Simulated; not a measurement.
## MnO in Cmc2_1, not its usual structure: which magnetic order is lowest

A self-consistent run ends on one state, which hangs on the start. Several orders of MnO in Cmc2_1, not its usual structure are therefore started and their energies compared.

Main program and level: unnamed code; r²SCAN with U = 1.6 eV on Mn d; plane-wave spin-polarised DFT, collinear, default PAW files, self-consistent single point.

Most raw output is cut from this account.

In doubt: warnings of the run leave room for a lower electronic state (step 2), so energies may not be the lowest and differences between runs may mislead.

### Step 1. The structure

It takes space group Cmc2_1 (No. 36, orthorhombic). Conventional cell: a = 3.468 Å, b = 5.866 Å, c = 5.473 Å, α = 90.00°, β = 90.00°, γ = 90.00°. Mn has 4 O at 2.08 to 2.09 Å nearest. Nearest to O lie 4 Mn at 2.08 to 2.09 Å. Farther neighbours and most contacts between anions are not listed.

### Step 2. Start 1: ferro ++++

The density is converged from the given moments; the state reached depends on that start.

All moments start parallel, the simplest order.

input.yaml reads:

```yaml
crystal:
  lattice:
    - [3.4679459001, 0.0, 0.0]
    - [0.0, 5.8662909848, 0.0]
    - [0.0, 0.0, 5.47315968]
  atoms:
    - { symbol: Mn, position: [0.5, 0.32504907, 0.49765733], spin: 4.5 }
    - { symbol: Mn, position: [0.5, 0.67495093, 0.99765733], spin: 4.5 }
    - { symbol: Mn, position: [0.0, 0.82504717, 0.49764971], spin: 4.5 }
    - { symbol: Mn, position: [0.0, 0.17495283, 0.99764971], spin: 4.5 }
    - { symbol: O, position: [0.0, 0.83766518, 0.11591284] }
    - { symbol: O, position: [0.5, 0.3376601, 0.11591947] }
    - { symbol: O, position: [0.5, 0.6623399, 0.61591947] }
    - { symbol: O, position: [0.0, 0.16233482, 0.61591284] }
magnetization:
  spin_polarized: true
kpoints:
  mp_grid: { grid: [8, 4, 4] }
hamiltonian:
  xc: r2scan
  hubbard:
    sites: [{ species: Mn, l: d, u_eff: 1.6 }]
    projectors: ortho-atomic
scf:
  occupations: { method: fermi_dirac, width: 0.05 }
checkpoint:
  write: ground.run
  compress: false
  write_wavefunctions: false
  write_every: 100000
```

Started as:

```sh
$ dft run input.yaml --threads 4 --pin off --max-ram 8192MiB --backend cpu --events-out ev --progress --plain --runs-dir out
```

Elapsed: 58 s, on 4 threads of Arm Neoverse V1, shared host; peak memory 1.1 GiB; 3.7 min of CPU time.

Site moment by atom:

| atom | site moment (μB) |
| --- | --- |
| Mn1 | 4.12 |
| Mn2 | 4.12 |
| Mn3 | 4.12 |
| Mn4 | 4.12 |
| O5 | 0.16 |
| O6 | 0.16 |
| O7 | 0.16 |
| O8 | 0.16 |

The run ends ferromagnetic, with moments up to 4.12 μB.

### Step 3. Start 2: antiferro ++−−

Opposed moments come next; the k mesh has the same density, so that energies compare.

The shells start from the occupation matrices of the lowest run so far, in the hope that the orders share one orbital state.

input.yaml reads:

```yaml
crystal:
  lattice:
    - [3.4679459001, 0.0, 0.0]
    - [0.0, 5.8662909848, 0.0]
    - [0.0, 0.0, 5.47315968]
  atoms:
    - { symbol: Mn, position: [0.5, 0.32504907, 0.49765733], spin: 4.5 }
    - { symbol: Mn, position: [0.5, 0.67495093, 0.99765733], spin: 4.5 }
    - { symbol: Mn, position: [0.0, 0.82504717, 0.49764971], spin: -4.5 }
    - { symbol: Mn, position: [0.0, 0.17495283, 0.99764971], spin: -4.5 }
    - { symbol: O, position: [0.0, 0.83766518, 0.11591284] }
    - { symbol: O, position: [0.5, 0.3376601, 0.11591947] }
    - { symbol: O, position: [0.5, 0.6623399, 0.61591947] }
    - { symbol: O, position: [0.0, 0.16233482, 0.61591284] }
magnetization:
  spin_polarized: true
kpoints:
  mp_grid: { grid: [8, 4, 4] }
hamiltonian:
  xc: r2scan
  hubbard:
    occupation_matrices:
      a0_more:
        matrix:
          - [0.9899, 0.0, -0.0005, 0.0001, 0.0]
          - [0.0, 0.9954, 0.0, 0.0, -0.0036]
          - [-0.0005, 0.0, 0.9955, -0.0038, 0.0]
          - [0.0001, 0.0, -0.0038, 0.9921, 0.0]
          - [0.0, -0.0036, 0.0, 0.0, 0.9929]
      a0_less:
        matrix:
          - [0.0782, 0.0, 0.0023, -0.0009, 0.0]
          - [0.0, 0.0476, 0.0, 0.0, 0.0176]
          - [0.0023, 0.0, 0.047, 0.0178, 0.0]
          - [-0.0009, 0.0, 0.0178, 0.0656, 0.0]
          - [0.0, 0.0176, 0.0, 0.0, 0.0625]
      a1_more:
        matrix:
          - [0.9899, 0.0, 0.0005, 0.0001, 0.0]
          - [0.0, 0.9954, 0.0, 0.0, 0.0036]
          - [0.0005, 0.0, 0.9955, 0.0038, 0.0]
          - [0.0001, 0.0, 0.0038, 0.9921, 0.0]
          - [0.0, 0.0036, 0.0, 0.0, 0.9929]
      a1_less:
        matrix:
          - [0.0782, 0.0, -0.0023, -0.0009, 0.0]
          - [0.0, 0.0476, 0.0, 0.0, -0.0176]
          - [-0.0023, 0.0, 0.047, -0.0178, 0.0]
          - [-0.0009, 0.0, -0.0178, 0.0656, 0.0]
          - [0.0, -0.0176, 0.0, 0.0, 0.0625]
      a2_more:
        matrix:
          - [0.9899, 0.0, -0.0005, 0.0001, 0.0]
          - [0.0, 0.9954, 0.0, 0.0, -0.0036]
          - [-0.0005, 0.0, 0.9955, -0.0038, 0.0]
          - [0.0001, 0.0, -0.0038, 0.9921, 0.0]
          - [0.0, -0.0036, 0.0, 0.0, 0.9929]
      a2_less:
        matrix:
          - [0.0782, 0.0, 0.0023, -0.0009, 0.0]
          - [0.0, 0.0476, 0.0, 0.0, 0.0176]
          - [0.0023, 0.0, 0.047, 0.0178, 0.0]
          - [-0.0009, 0.0, 0.0178, 0.0656, 0.0]
          - [0.0, 0.0176, 0.0, 0.0, 0.0625]
      a3_more:
        matrix:
          - [0.9899, 0.0, 0.0005, 0.0001, 0.0]
          - [0.0, 0.9954, 0.0, 0.0, 0.0036]
          - [0.0005, 0.0, 0.9955, 0.0038, 0.0]
          - [0.0001, 0.0, 0.0038, 0.9921, 0.0]
          - [0.0, 0.0036, 0.0, 0.0, 0.9929]
      a3_less:
        matrix:
          - [0.0782, 0.0, -0.0023, -0.0009, 0.0]
          - [0.0, 0.0476, 0.0, 0.0, -0.0176]
          - [-0.0023, 0.0, 0.047, -0.0178, 0.0]
          - [-0.0009, 0.0, -0.0178, 0.0656, 0.0]
          - [0.0, -0.0176, 0.0, 0.0, 0.0625]
    sites:
      - { site: 0, l: d, u_eff: 1.6, starting_ns: [{ spin: up, occupation_matrix: a0_more }, { spin: down, occupation_matrix: a0_less }] }
      - { site: 1, l: d, u_eff: 1.6, starting_ns: [{ spin: up, occupation_matrix: a1_more }, { spin: down, occupation_matrix: a1_less }] }
      - { site: 2, l: d, u_eff: 1.6, starting_ns: [{ spin: up, occupation_matrix: a2_less }, { spin: down, occupation_matrix: a2_more }] }
      - { site: 3, l: d, u_eff: 1.6, starting_ns: [{ spin: up, occupation_matrix: a3_less }, { spin: down, occupation_matrix: a3_more }] }
    projectors: ortho-atomic
scf:
  occupations: { method: fermi_dirac, width: 0.05 }
  lower_state_search: "off"
checkpoint:
  write: ground.run
  compress: false
  write_wavefunctions: false
  write_every: 100000
```

The job ended after 58 s (4 threads; peak memory 1.1 GiB).

Site moment by atom:

| atom | site moment (μB) |
| --- | --- |
| Mn1 | 4.07 |
| Mn2 | 4.07 |
| Mn3 | -4.07 |
| Mn4 | -4.07 |
| O5 | 0.00 |
| O6 | 0.00 |
| O7 | 0.00 |
| O8 | 0.00 |

The run ends antiferromagnetic, with moments up to 4.07 μB, 63.3 meV an atom below the first run in free energy.

### Step 4. Run 3 (antiferro q=(1/2,1/2,0) +−+−+−+−)

Wavevectors q are in fractions of the reciprocal vectors of the first cell as typed.

To compare like with like, the orbital state of the lowest run so far is carried over.

The cell is doubled to 16 atoms to hold this order.

input.yaml reads:

```yaml
crystal:
  lattice:
    - [6.9358918002, 0.0, 0.0]
    - [3.4679459001, 5.8662909848, 0.0]
    - [0.0, 0.0, 5.47315968]
  atoms:
    - { symbol: Mn, position: [0.087475465, 0.32504907, 0.49765733], spin: 4.5 }
    - { symbol: Mn, position: [0.587475465, 0.32504907, 0.49765733], spin: -4.5 }
    - { symbol: Mn, position: [0.912524535, 0.67495093, 0.99765733], spin: 4.5 }
    - { symbol: Mn, position: [0.412524535, 0.67495093, 0.99765733], spin: -4.5 }
    - { symbol: Mn, position: [0.587476415, 0.82504717, 0.49764971], spin: 4.5 }
    - { symbol: Mn, position: [0.087476415, 0.82504717, 0.49764971], spin: -4.5 }
    - { symbol: Mn, position: [0.912523585, 0.17495283, 0.99764971], spin: 4.5 }
    - { symbol: Mn, position: [0.412523585, 0.17495283, 0.99764971], spin: -4.5 }
    - { symbol: O, position: [0.58116741, 0.83766518, 0.11591284] }
    - { symbol: O, position: [0.08116741, 0.83766518, 0.11591284] }
    - { symbol: O, position: [0.08116995, 0.3376601, 0.11591947] }
    - { symbol: O, position: [0.58116995, 0.3376601, 0.11591947] }
    - { symbol: O, position: [0.91883005, 0.6623399, 0.61591947] }
    - { symbol: O, position: [0.41883005, 0.6623399, 0.61591947] }
    - { symbol: O, position: [0.91883259, 0.16233482, 0.61591284] }
    - { symbol: O, position: [0.41883259, 0.16233482, 0.61591284] }
magnetization:
  spin_polarized: true
kpoints:
  mp_grid: { grid: [4, 4, 4] }
hamiltonian:
  xc: r2scan
  hubbard:
    occupation_matrices:
      a0_more:
        matrix:
          - [0.9866, 0.0, -0.0012, 0.0003, 0.0]
          - [0.0, 0.994, 0.0, 0.0, -0.0042]
          - [-0.0012, 0.0, 0.9939, -0.0059, 0.0]
          - [0.0003, 0.0, -0.0059, 0.9884, 0.0]
          - [0.0, -0.0042, 0.0, 0.0, 0.9908]
      a0_less:
        matrix:
          - [0.0852, 0.0, 0.0037, -0.0033, 0.0]
          - [0.0, 0.0568, 0.0, 0.0, 0.0163]
          - [0.0037, 0.0, 0.0542, 0.0216, 0.0]
          - [-0.0033, 0.0, 0.0216, 0.0763, 0.0]
          - [0.0, 0.0163, 0.0, 0.0, 0.0713]
      a1_more:
        matrix:
          - [0.9866, 0.0, 0.0012, 0.0003, 0.0]
          - [0.0, 0.994, 0.0, 0.0, 0.0042]
          - [0.0012, 0.0, 0.9939, 0.0059, 0.0]
          - [0.0003, 0.0, 0.0059, 0.9884, 0.0]
          - [0.0, 0.0042, 0.0, 0.0, 0.9908]
      a1_less:
        matrix:
          - [0.0852, 0.0, -0.0037, -0.0033, 0.0]
          - [0.0, 0.0568, 0.0, 0.0, -0.0163]
          - [-0.0037, 0.0, 0.0542, -0.0216, 0.0]
          - [-0.0033, 0.0, -0.0216, 0.0763, 0.0]
          - [0.0, -0.0163, 0.0, 0.0, 0.0713]
      a2_more:
        matrix:
          - [0.9866, 0.0, -0.0012, 0.0003, 0.0]
          - [0.0, 0.994, 0.0, 0.0, -0.0042]
          - [-0.0012, 0.0, 0.9939, -0.0059, 0.0]
          - [0.0003, 0.0, -0.0059, 0.9884, 0.0]
          - [0.0, -0.0042, 0.0, 0.0, 0.9908]
      a2_less:
        matrix:
          - [0.0852, 0.0, 0.0037, -0.0033, 0.0]
          - [0.0, 0.0568, 0.0, 0.0, 0.0163]
          - [0.0037, 0.0, 0.0542, 0.0216, 0.0]
          - [-0.0033, 0.0, 0.0216, 0.0763, 0.0]
          - [0.0, 0.0163, 0.0, 0.0, 0.0713]
      a3_more:
        matrix:
          - [0.9866, 0.0, 0.0012, 0.0003, 0.0]
          - [0.0, 0.994, 0.0, 0.0, 0.0042]
          - [0.0012, 0.0, 0.9939, 0.0059, 0.0]
          - [0.0003, 0.0, 0.0059, 0.9884, 0.0]
          - [0.0, 0.0042, 0.0, 0.0, 0.9908]
      a3_less:
        matrix:
          - [0.0852, 0.0, -0.0037, -0.0033, 0.0]
          - [0.0, 0.0568, 0.0, 0.0, -0.0163]
          - [-0.0037, 0.0, 0.0542, -0.0216, 0.0]
          - [-0.0033, 0.0, -0.0216, 0.0763, 0.0]
          - [0.0, -0.0163, 0.0, 0.0, 0.0713]
    sites:
      - { site: 0, l: d, u_eff: 1.6, starting_ns: [{ spin: up, occupation_matrix: a0_more }, { spin: down, occupation_matrix: a0_less }] }
      - { site: 1, l: d, u_eff: 1.6, starting_ns: [{ spin: up, occupation_matrix: a0_less }, { spin: down, occupation_matrix: a0_more }] }
      - { site: 2, l: d, u_eff: 1.6, starting_ns: [{ spin: up, occupation_matrix: a1_more }, { spin: down, occupation_matrix: a1_less }] }
      - { site: 3, l: d, u_eff: 1.6, starting_ns: [{ spin: up, occupation_matrix: a1_less }, { spin: down, occupation_matrix: a1_more }] }
      - { site: 4, l: d, u_eff: 1.6, starting_ns: [{ spin: up, occupation_matrix: a2_more }, { spin: down, occupation_matrix: a2_less }] }
      - { site: 5, l: d, u_eff: 1.6, starting_ns: [{ spin: up, occupation_matrix: a2_less }, { spin: down, occupation_matrix: a2_more }] }
      - { site: 6, l: d, u_eff: 1.6, starting_ns: [{ spin: up, occupation_matrix: a3_more }, { spin: down, occupation_matrix: a3_less }] }
      - { site: 7, l: d, u_eff: 1.6, starting_ns: [{ spin: up, occupation_matrix: a3_less }, { spin: down, occupation_matrix: a3_more }] }
    projectors: ortho-atomic
scf:
  occupations: { method: fermi_dirac, width: 0.05 }
  lower_state_search: "off"
checkpoint:
  write: ground.run
  compress: false
  write_wavefunctions: false
  write_every: 100000
```

Wall time 78 s (4 threads); peak memory 2.1 GiB; 5.1 min of CPU time.

Site moment by atom:

| atom | site moment (μB) |
| --- | --- |
| Mn1 | 4.08 |
| Mn2 | -4.08 |
| Mn3 | 4.08 |
| Mn4 | -4.08 |
| Mn5 | 4.07 |
| Mn6 | -4.07 |
| Mn7 | 4.07 |
| Mn8 | -4.07 |
| O9 | 0.00 |
| O10 | 0.00 |
| O11 | 0.08 |
| O12 | -0.08 |
| O13 | 0.08 |
| O14 | -0.08 |
| O15 | 0.00 |
| O16 | 0.00 |

The run ends antiferromagnetic, with moments up to 4.08 μB, 53.4 meV an atom below the first run in free energy.

### Step 5. Run 4 (antiferro q=(0,1/2,0) +−+−+−−+)

A self-consistent run from these starting moments shows which magnetic state they lead to.

The shells start from the occupation matrices of the lowest run so far, in the hope that the orders share one orbital state.

The cell is doubled to 16 atoms to hold this order.

This run holds the same structure in another cell (a 6.936 → 3.468 Å, b 6.815 → 11.733 Å, γ 59.4 → 90.0°).

input.yaml, as its differences from that of step 4:

```diff
@@ -2,22 +2,22 @@
   lattice:
-    - [6.9358918002, 0.0, 0.0]
-    - [3.4679459001, 5.8662909848, 0.0]
+    - [3.4679459001, 0.0, 0.0]
+    - [0.0, 11.7325819696, 0.0]
     - [0.0, 0.0, 5.47315968]
   atoms:
-    - { symbol: Mn, position: [0.087475465, 0.32504907, 0.49765733], spin: 4.5 }
-    - { symbol: Mn, position: [0.587475465, 0.32504907, 0.49765733], spin: -4.5 }
-    - { symbol: Mn, position: [0.912524535, 0.67495093, 0.99765733], spin: 4.5 }
-    - { symbol: Mn, position: [0.412524535, 0.67495093, 0.99765733], spin: -4.5 }
-    - { symbol: Mn, position: [0.587476415, 0.82504717, 0.49764971], spin: 4.5 }
-    - { symbol: Mn, position: [0.087476415, 0.82504717, 0.49764971], spin: -4.5 }
-    - { symbol: Mn, position: [0.912523585, 0.17495283, 0.99764971], spin: 4.5 }
-    - { symbol: Mn, position: [0.412523585, 0.17495283, 0.99764971], spin: -4.5 }
[... 20 atom lines left out ...]
+    - { symbol: O, position: [0.5, 0.33116995, 0.61591947] }
+    - { symbol: O, position: [0.5, 0.83116995, 0.61591947] }
+    - { symbol: O, position: [0.0, 0.08116741, 0.61591284] }
+    - { symbol: O, position: [0.0, 0.58116741, 0.61591284] }
 magnetization:
@@ -25,3 +25,3 @@
 kpoints:
-  mp_grid: { grid: [4, 4, 4] }
+  mp_grid: { grid: [8, 2, 4] }
 hamiltonian:
@@ -93,4 +93,4 @@
       - { site: 5, l: d, u_eff: 1.6, starting_ns: [{ spin: up, occupation_matrix: a2_less }, { spin: down, occupation_matrix: a2_more }] }
-      - { site: 6, l: d, u_eff: 1.6, starting_ns: [{ spin: up, occupation_matrix: a3_more }, { spin: down, occupation_matrix: a3_less }] }
-      - { site: 7, l: d, u_eff: 1.6, starting_ns: [{ spin: up, occupation_matrix: a3_less }, { spin: down, occupation_matrix: a3_more }] }
+      - { site: 6, l: d, u_eff: 1.6, starting_ns: [{ spin: up, occupation_matrix: a3_less }, { spin: down, occupation_matrix: a3_more }] }
+      - { site: 7, l: d, u_eff: 1.6, starting_ns: [{ spin: up, occupation_matrix: a3_more }, { spin: down, occupation_matrix: a3_less }] }
     projectors: ortho-atomic
```

The job ended after 75 s (4 threads; peak memory 2.3 GiB).

The run ends antiferromagnetic, with moments up to 4.10 μB, 31.4 meV an atom below the first run in free energy.

### Step 6. Order 5, typed as antiferro q=(1/2,0,0) +−+−+−−+

The shells start from the occupation matrices of the lowest run so far, in the hope that the orders share one orbital state.

This order needs a doubled cell of 16 atoms.

This run holds the same structure in another cell (a 3.468 → 6.936 Å, b 11.733 → 5.866 Å).

input.yaml, the sections that differ from step 5:

```yaml
crystal:
  lattice:
    - [6.9358918002, 0.0, 0.0]
    - [0.0, 5.8662909848, 0.0]
    - [0.0, 0.0, 5.47315968]
  atoms:
    - { symbol: Mn, position: [0.25, 0.32504907, 0.49765733], spin: 4.5 }
    - { symbol: Mn, position: [0.75, 0.32504907, 0.49765733], spin: -4.5 }
    - { symbol: Mn, position: [0.25, 0.67495093, 0.99765733], spin: 4.5 }
    - { symbol: Mn, position: [0.75, 0.67495093, 0.99765733], spin: -4.5 }
    - { symbol: Mn, position: [0.0, 0.82504717, 0.49764971], spin: 4.5 }
    - { symbol: Mn, position: [0.5, 0.82504717, 0.49764971], spin: -4.5 }
    - { symbol: Mn, position: [0.0, 0.17495283, 0.99764971], spin: -4.5 }
    - { symbol: Mn, position: [0.5, 0.17495283, 0.99764971], spin: 4.5 }
    - { symbol: O, position: [0.0, 0.83766518, 0.11591284] }
    - { symbol: O, position: [0.5, 0.83766518, 0.11591284] }
    - { symbol: O, position: [0.25, 0.3376601, 0.11591947] }
    - { symbol: O, position: [0.75, 0.3376601, 0.11591947] }
    - { symbol: O, position: [0.25, 0.6623399, 0.61591947] }
    - { symbol: O, position: [0.75, 0.6623399, 0.61591947] }
    - { symbol: O, position: [0.0, 0.16233482, 0.61591284] }
    - { symbol: O, position: [0.5, 0.16233482, 0.61591284] }
kpoints:
  mp_grid: { grid: [4, 4, 4] }
# magnetization, hamiltonian, scf, checkpoint: as in step 5
```

Wall time 83 s (4 threads); peak memory 2.3 GiB; 5.5 min of CPU time.

The run ends antiferromagnetic, with moments up to 4.08 μB, 53.6 meV an atom below the first run in free energy.

### Step 7. Order 6, typed as antiferro q=(0,1/2,1/2) +−+−+−+−

To compare like with like, the orbital state of the lowest run so far is carried over.

This order needs a doubled cell of 16 atoms.

This run holds the same structure in another cell (a 6.936 → 3.468 Å, b 5.866 → 11.733 Å, c 5.473 → 8.023 Å, α 90.0 → 43.0°).

input.yaml, as its differences from that of step 6:

```diff
@@ -2,22 +2,22 @@
   lattice:
-    - [6.9358918002, 0.0, 0.0]
-    - [0.0, 5.8662909848, 0.0]
-    - [0.0, 0.0, 5.47315968]
+    - [3.4679459001, 0.0, 0.0]
+    - [0.0, 11.7325819696, 0.0]
+    - [0.0, 5.8662909848, 5.47315968]
   atoms:
-    - { symbol: Mn, position: [0.25, 0.32504907, 0.49765733], spin: 4.5 }
-    - { symbol: Mn, position: [0.75, 0.32504907, 0.49765733], spin: -4.5 }
-    - { symbol: Mn, position: [0.25, 0.67495093, 0.99765733], spin: 4.5 }
-    - { symbol: Mn, position: [0.75, 0.67495093, 0.99765733], spin: -4.5 }
-    - { symbol: Mn, position: [0.0, 0.82504717, 0.49764971], spin: 4.5 }
-    - { symbol: Mn, position: [0.5, 0.82504717, 0.49764971], spin: -4.5 }
-    - { symbol: Mn, position: [0.0, 0.17495283, 0.99764971], spin: -4.5 }
-    - { symbol: Mn, position: [0.5, 0.17495283, 0.99764971], spin: 4.5 }
[... 20 atom lines left out ...]
+    - { symbol: O, position: [0.5, 0.023210215, 0.61591947] }
+    - { symbol: O, position: [0.5, 0.523210215, 0.61591947] }
+    - { symbol: O, position: [0.0, 0.77321099, 0.61591284] }
+    - { symbol: O, position: [0.0, 0.27321099, 0.61591284] }
 magnetization:
@@ -25,3 +25,3 @@
 kpoints:
-  mp_grid: { grid: [4, 4, 4] }
+  mp_grid: { grid: [8, 2, 4] }
 hamiltonian:
@@ -93,4 +93,4 @@
       - { site: 5, l: d, u_eff: 1.6, starting_ns: [{ spin: up, occupation_matrix: a2_less }, { spin: down, occupation_matrix: a2_more }] }
-      - { site: 6, l: d, u_eff: 1.6, starting_ns: [{ spin: up, occupation_matrix: a3_less }, { spin: down, occupation_matrix: a3_more }] }
-      - { site: 7, l: d, u_eff: 1.6, starting_ns: [{ spin: up, occupation_matrix: a3_more }, { spin: down, occupation_matrix: a3_less }] }
+      - { site: 6, l: d, u_eff: 1.6, starting_ns: [{ spin: up, occupation_matrix: a3_more }, { spin: down, occupation_matrix: a3_less }] }
+      - { site: 7, l: d, u_eff: 1.6, starting_ns: [{ spin: up, occupation_matrix: a3_less }, { spin: down, occupation_matrix: a3_more }] }
     projectors: ortho-atomic
```

The job ended after 95 s (4 threads; peak memory 2.4 GiB; 6.3 min of CPU time).

The run ends antiferromagnetic, with moments up to 4.09 μB, 37.5 meV an atom below the first run in free energy.

(Part 1 of 2 ends here.)

[Logs and program files are shortened in this print: banners, set-up blocks, solver, clock and traceback lines can be left out without a mark of their own.]

[Logs are printed without paths, hosts, clocks, repeated set-up lines and the standing remarks that a program may print on its own settings, such as how far it seeks lower states.]

[Hosts, paths, dates, database ids (printed as entryN), source tags and the programs' standing remarks are cut or masked in the printed files.]

[Where a cell is said to come from a database of computed structures, the database is the Materials Project.]
